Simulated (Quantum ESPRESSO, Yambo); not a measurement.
SiC (P6_3mc), treated twice.

```xyz
8
Lattice="3.0757 0.0000 0.0000 -1.5378 2.6636 0.0000 0.0000 0.0000 10.0706" Properties=species:S:1:pos:R:3 pbc="T T T"
Si    1.5378    0.8879    9.4447
Si    0.0000    1.7758    4.4094
Si    0.0000    0.0000    6.9275
Si    0.0000    0.0000    1.8922
C     1.5378    0.8879    7.5510
C     0.0000    1.7758    2.5157
C     0.0000    0.0000    5.0400
C     0.0000    0.0000    0.0046
```

The cell and positions are those that the Materials Project relaxed with its own functionals (PBE, PBE+U or r2SCAN), kept fixed.

The first (Yambo, G0W0 on PBE, norm-conserving files, 3×3×2 mesh, 203 bands, screening to 163.3 eV, Godby-Needs plasmon pole) moved the gap on the mesh from 3.01 eV to 3.76 eV.

**Question.** What gap does the second give (Yambo, evGW on PBE, norm-conserving files, 3×3×2 mesh, 203 bands, screening to 163.3 eV, Godby-Needs plasmon pole, carried to self-consistency)?

4.11 eV, that is +0.35 eV from the first. Updating W too weakens the screening and widens the gap further.

A denser mesh or path gives a starting gap of 2.23 eV: the GW mesh misses a band edge, so its gaps are not the fundamental one.

The 3×3×2 mesh is coarse for this cell, which bears on the long-range parts of exchange and screening.

Wall times in the study that this comes from, which may hold more runs than are used here (PBE, SiC, 8 atoms, cutoff 74 Ry), all on 4 MPI ranks of Arm Neoverse V1, shared host:

| program | run | k-mesh | bands | runs | wall time |
| --- | --- | --- | --- | --- | --- |
| Quantum ESPRESSO's pw.x | SCF | 6×6×2 | – | 1 | 14 s |
| Quantum ESPRESSO's pw.x | states at fixed density | 3×3×2 | 203 | 1 | 24 s |

Each time is that of one step. Some steps read the files of earlier runs, which need not all be listed here.

[Paths, hosts, dates, memory and timing lines, banners, echoed tables and standing remarks are left out of the program output.]

[Logs are printed without paths, hosts, clocks, repeated set-up lines and the standing remarks that a program may print on its own settings, such as how far it seeks lower states.]

[Runs of the session that timed out or met a known fault of the program may be left out.]

[Hosts, paths, dates, database ids (printed as entryN), source tags and the programs' standing remarks are cut or masked in the printed files.]

[This study's Quantum ESPRESSO runs used version 7.5.]
